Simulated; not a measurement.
# Bands by layer and vacuum level of monolayer Bi2Se3, strain -4 %, part 3 of 3

Wanted: the bands by layer, the work function or ionisation potential, and valence spectra of monolayer Bi2Se3, strain -4 %. Spin–orbit coupling is left out of the bands unless a step names it.

DFT, PBEsol, plane-wave PAW, scalar-relativistic; PAW set soft_1.

So far, gap on the k-mesh (eV): step 2 (relaxing the atoms) 1.20.

**3. Layer-resolved bands, DOS and potential (continued)**

Shapes are the site's partial DOS without matrix elements, which overweights lines from ligand s bands. Table of intensity by emission energy less the core level's binding energy, zero at the valence-band maximum; read off at these points; values in % of the unpolarised maximum:

| emission energy less the core level's binding energy (eV) | Se K-beta valence | Se K-beta valence, E along x | Se K-beta valence, E along y | Se K-beta valence, E along z | Se L3-N1 |
| --- | --- | --- | --- | --- | --- |
| -24.0 | 0.769 | 0.759 | 0.759 | 0.789 | 1.20 |
| -23.0 | 0.899 | 0.886 | 0.886 | 0.925 | 1.53 |
| -22.0 | 0.964 | 0.951 | 0.951 | 0.990 | 1.76 |
| -21.0 | 0.987 | 0.975 | 0.975 | 1.01 | 2.00 |
| -20.0 | 1.05 | 1.03 | 1.03 | 1.07 | 2.46 |
| -19.0 | 1.16 | 1.14 | 1.14 | 1.19 | 3.21 |
| -18.0 | 1.33 | 1.30 | 1.30 | 1.37 | 4.43 |
| -17.0 | 1.57 | 1.53 | 1.53 | 1.64 | 6.59 |
| -16.0 | 1.93 | 1.87 | 1.87 | 2.06 | 10.9 |
| -15.0 | 2.49 | 2.38 | 2.38 | 2.72 | 21.1 |
| -14.0 | 3.31 | 3.14 | 3.14 | 3.64 | 45.1 |
| -13.0 | 4.18 | 4.06 | 4.06 | 4.44 | 82.8 |
| -12.0 | 5.08 | 5.09 | 5.09 | 5.06 | 93.1 |
| -11.0 | 6.57 | 6.72 | 6.72 | 6.27 | 49.3 |
| -10.0 | 8.28 | 8.31 | 8.31 | 8.21 | 39.9 |
| -9.0 | 8.95 | 8.76 | 8.76 | 9.33 | 28.8 |
| -8.0 | 10.1 | 9.89 | 9.89 | 10.4 | 15.7 |
| -7.0 | 13.5 | 13.5 | 13.5 | 13.7 | 8.12 |
| -6.0 | 21.7 | 21.8 | 21.8 | 21.6 | 5.59 |
| -5.0 | 37.7 | 37.9 | 37.9 | 37.3 | 5.53 |
| -4.0 | 60.0 | 60.0 | 60.0 | 59.8 | 7.01 |
| -3.0 | 82.2 | 81.2 | 81.2 | 84.3 | 8.76 |
| -2.0 | 97.2 | 95.5 | 95.5 | 101 | 6.75 |
| -1.7 | 99.4 | 98.2 | 98.2 | 102 | 5.74 |
| -1.5 | 100.0 | 99.4 | 99.4 | 101 | 5.08 |
| -1.3 | 99.4 | 99.7 | 99.7 | 98.9 | 4.49 |
| -1.0 | 96.3 | 97.8 | 97.8 | 93.2 | 3.73 |
| 0.0 | 65.1 | 67.1 | 67.1 | 61.2 | 2.07 |
| 1.0 | 32.4 | 33.1 | 33.1 | 30.9 | 1.28 |

Sums over each group's atoms; left-over states aren't shared out by site. Site centres, by row:

| group | element | shell | occupied states | centre of occupied part (eV) | centre up to the window's top (eV) |
| --- | --- | --- | --- | --- | --- |
| layer 1 | Se | 4s | 1.887 | -11.47 | -10.75 |
| layer 1 | Se | 4p | 4.415 | -2.37 | -1.028 |
| layer 2 | Bi | 6s | 1.965 | -9.491 | -9.321 |
| layer 2 | Bi | 6p | 2.387 | -4.485 | -0.005303 |
| layer 2 | Bi | 5d | 9.998 | -22.59 | -22.58 |
| layer 3 | Se | 4s | 1.86 | -11.62 | -10.73 |
| layer 3 | Se | 4p | 4.613 | -2.657 | -1.214 |
| other layers | Bi | 6s | 1.965 | -9.491 | -9.321 |
| other layers | Bi | 6p | 2.387 | -4.485 | -0.005303 |
| other layers | Bi | 5d | 9.998 | -22.59 | -22.58 |
| other layers | Se | 4s | 1.887 | -11.47 | -10.75 |
| other layers | Se | 4p | 4.415 | -2.37 | -1.028 |

Recipe: projected DOS times atomic cross section and asymmetry factor (unpolarised light, 60° from the beam), occupied states only, Fermi edge at 20 K, a Lorentzian width of 0.1 eV growing by 0.08 eV per eV of binding energy, and a resolution of 0.35 eV. Each atom is damped by exp[−depth/(λ cos θ)], θ = 0° from the normal, λ from the universal curve. Curves are cut 10 eV under the photon energy, above any shell that the free atom's threshold puts out of reach, or at the lower edge of the window: 11 eV at 21.2 eV, 24.6 eV at 40.8 eV, 24.6 eV at 600 eV, 24.6 eV at 1486.7 eV and 24.6 eV at 8047.8 eV. Matrix elements of the solid and inelastic losses aren't modelled, nor non-dipole terms, which matter above 3 keV.

How the area divides among the shells (%):

| shell | 21.2 eV | 40.8 eV | 600 eV | 1486.7 eV | 8047.8 eV |
| --- | --- | --- | --- | --- | --- |
| Se 4s | 0.0 | 1.0 | 9.0 | 6.5 | 10.0 |
| Se 4p | 79.4 | 4.7 | 16.8 | 9.7 | 5.2 |
| Bi 6s | 3.6 | 0.3 | 2.6 | 2.3 | 6.3 |
| Bi 6p | 16.9 | 2.3 | 1.8 | 1.8 | 4.4 |
| Bi 5d | 0.0 | 91.7 | 69.8 | 79.7 | 74.1 |

Regions along c: top from 12.3 to 18.6 Å, middle from 9.7 to 12.3 Å.

States with weight above 0.08 nearest the zero at K of the zone, within the window kept, -5.3 to 5.0 eV (levels that the program groups as degenerate share a row):

| E (eV) | weight, total | weight, top | weight, middle |
| --- | --- | --- | --- |
| -4.83 | 1.00 | 0.36 | 0.28 |
| -4.26 | 2.00 | 0.47 | 1.06 |
| -3.68 | 1.00 | 0.48 | 0.04 |
| -2.75 | 2.00 | 0.88 | 0.24 |
| -1.75 | 1.00 | 0.32 | 0.37 |
| -0.70 | 2.00 | 0.64 | 0.71 |
| 1.85 | 1.00 | 0.44 | 0.11 |
| 2.91 | 2.00 | 0.80 | 0.40 |
| 4.09 | 1.00 | 0.36 | 0.27 |
| 4.91 | 2.00 | 0.59 | 0.81 |

States with weight above 0.08 nearest the zero at Γ of the zone, within the window kept, -5.3 to 5.0 eV (levels that the program groups as degenerate share a row):

| E (eV) | weight, total | weight, top | weight, middle |
| --- | --- | --- | --- |
| -2.33 | 1.00 | 0.29 | 0.43 |
| -1.33 | 2.00 | 0.49 | 1.02 |
| -1.03 | 1.00 | 0.43 | 0.14 |
| -1.03 | 2.00 | 0.97 | 0.06 |
| -0.69 | 2.00 | 0.61 | 0.78 |
| -0.31 | 1.00 | 0.41 | 0.18 |
| 1.04 | 1.00 | 0.32 | 0.35 |
| 2.24 | 2.00 | 0.79 | 0.42 |
| 2.82 | 1.00 | 0.29 | 0.42 |
| 3.23 | 2.00 | 0.82 | 0.35 |

States with weight above 0.08 nearest the zero at M of the zone, within the window kept, -5.3 to 5.0 eV (levels that the program groups as degenerate share a row):

| E (eV) | weight, total | weight, top | weight, middle |
| --- | --- | --- | --- |
| -2.97 | 1.00 | 0.29 | 0.41 |
| -2.25 | 1.00 | 0.48 | 0.04 |
| -2.18 | 1.00 | 0.42 | 0.16 |
| -1.51 | 1.00 | 0.33 | 0.35 |
| -0.99 | 1.00 | 0.27 | 0.46 |
| -0.78 | 1.00 | 0.38 | 0.25 |
| 1.54 | 1.00 | 0.42 | 0.15 |
| 2.45 | 1.00 | 0.38 | 0.23 |
| 2.69 | 1.00 | 0.41 | 0.18 |
| 3.47 | 1.00 | 0.35 | 0.30 |

The largest force component on a free atom is 0.112 eV/Å. The relaxation held a dispersion term that this run leaves out, so the two needn't agree; the term doesn't enter the levels.

**4. Summary of results**

| Quantity | Value |
| --- | --- |
| ionisation potential | 5.70 eV |
| electron affinity (Kohn–Sham) | 4.66 eV |

What this shows: The valence top of monolayer Bi2Se3, strain -4 % lies 5.70 eV below the vacuum and the lowest empty level 4.66 eV. The gap on the path is indirect, from a point between K and Γ to Γ. At 21.2 eV the valence spectrum has its highest listed peaks within 10.6 eV at 1.1 eV (Se 4p), 1.5 eV (Se 4p) and 2.4 eV (Se 4p). At 1486.7 eV the valence spectrum has its highest listed peaks within 13 eV at 1.0 eV (Se 4p), 2.4 eV (Se 4p), 9.9 eV (mixed, Bi 6s leading) and 12.3 eV (Se 4s), and the deeper Bi 5d line at 22.6 eV is higher still (without the spin–orbit splitting that a measurement shows). The shell named is the one with most of the intensity, cross sections included, not always the one with most states there. The strain counts from the parent's lattice, not from this functional's own. Semilocal functionals put filled localised shells such as Bi 5d too near the top of the filled states. Spin–orbit coupling is left out, which matters for the heavy atoms here. The affinity uses the Kohn–Sham gap, which is too small, so the true affinity is lower and the true ionisation potential usually higher.

What the underlying runs cost (Bi2Se3, 5 atoms, cutoff 420 eV), all on 4 threads of Arm Neoverse V1, shared host:

| run | level | k-mesh | wall time |
| --- | --- | --- | --- |
| relaxation of atoms | PBEsol+D3(BJ) | 6×6×1 | 6.3 s |
| SCF, states at listed k-points and DOS | PBEsol | 12×12×1 | 13 s |

[Hosts, paths, dates, database ids (printed as entryN), source tags and the programs' standing remarks are cut or masked in the printed files.]

[Maps of the electrostatic potential energy from the program leave out the sawtooth potential of an applied field or a dipole correction, so their vacuum need not be flat; work functions include it.]
